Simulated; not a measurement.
All by the program, PBE, independent particles, without spin-orbit coupling, without spin polarisation; meshes and broadenings differ.

Question: Order these by static polarisability along x, highest first.
A. BeH2O2 sheet (P-3m1), 1.3 Å² an atom
B. H2PdO2 sheet (P-1), 1.9 Å² an atom
C. MgH2O2 sheet (P3m1), 2.0 Å² an atom
D. ZnH2O2 sheet (P-3m1), 1.8 Å² an atom

Answer: B (1.57 Å), D (0.94 Å), A (0.77 Å), C (0.62 Å).

For reference: H2PdO2 sheet, least direct gap 0.78 eV, static polarisability 1.57 Å, strongest peak along the first axis at 4.44 eV; BeH2O2 sheet, least direct gap 2.53 eV, static polarisability 0.77 Å; MgH2O2 sheet, least direct gap 3.79 eV, static polarisability 0.62 Å, strongest peak along the first axis at 11.04 eV; ZnH2O2 sheet, least direct gap 2.36 eV, static polarisability 0.94 Å, strongest peak along the first axis at 9.24 eV.

Note: cells built here by substitution need not match a known phase.

Measured cost of this study's runs, whether or not they are used above (PBE, 5 atoms, cutoff 420 eV), on shared hosts:

| run | formula | k-mesh | dense mesh | hardware | wall time |
| --- | --- | --- | --- | --- | --- |
| cell relaxation | H2PdO2 | 9×9×1 | – | 4 threads of Intel Xeon Gold 6455B (Sapphire Rapids) | 2.3 min |
| SCF and bands | H2PdO2 | 9×9×1 | – | 4 threads of Intel Xeon Gold 6455B (Sapphire Rapids) | 3.3 s |
| SCF and optical response | H2PdO2 | 9×9×1 | 12×12×1 | 4 threads of Intel Xeon Gold 6455B (Sapphire Rapids) | 18 s |
| cell relaxation | BeH2O2 | 11×11×1 | – | 4 threads of Intel Xeon Platinum 8488C (Sapphire Rapids) | 16 s |
| SCF and bands | BeH2O2 | 11×11×1 | – | 4 threads of Intel Xeon Platinum 8488C (Sapphire Rapids) | 2.6 s |
| SCF and optical response | BeH2O2 | 11×11×1 | 16×16×1 | 4 threads of Intel Xeon Platinum 8488C (Sapphire Rapids) | 10 s |
| cell relaxation | MgH2O2 | 9×9×1 | – | 4 threads of AMD EPYC 7R43 (Zen 3) | 9.1 s |
| SCF and bands | MgH2O2 | 9×9×1 | – | 4 threads of AMD EPYC 7R43 (Zen 3) | 4.6 s |
| SCF and optical response | MgH2O2 | 9×9×1 | 12×12×1 | 4 threads of AMD EPYC 7R43 (Zen 3) | 15 s |
| cell relaxation | ZnH2O2 | 10×10×1 | – | 4 threads of Intel Xeon 6975P-C (Granite Rapids) | 14 s |
| SCF and bands | ZnH2O2 | 9×9×1 | – | 4 threads of Intel Xeon 6975P-C (Granite Rapids) | 2 s |
| SCF and optical response | ZnH2O2 | 9×9×1 | 14×14×1 | 4 threads of Intel Xeon 6975P-C (Granite Rapids) | 12 s |
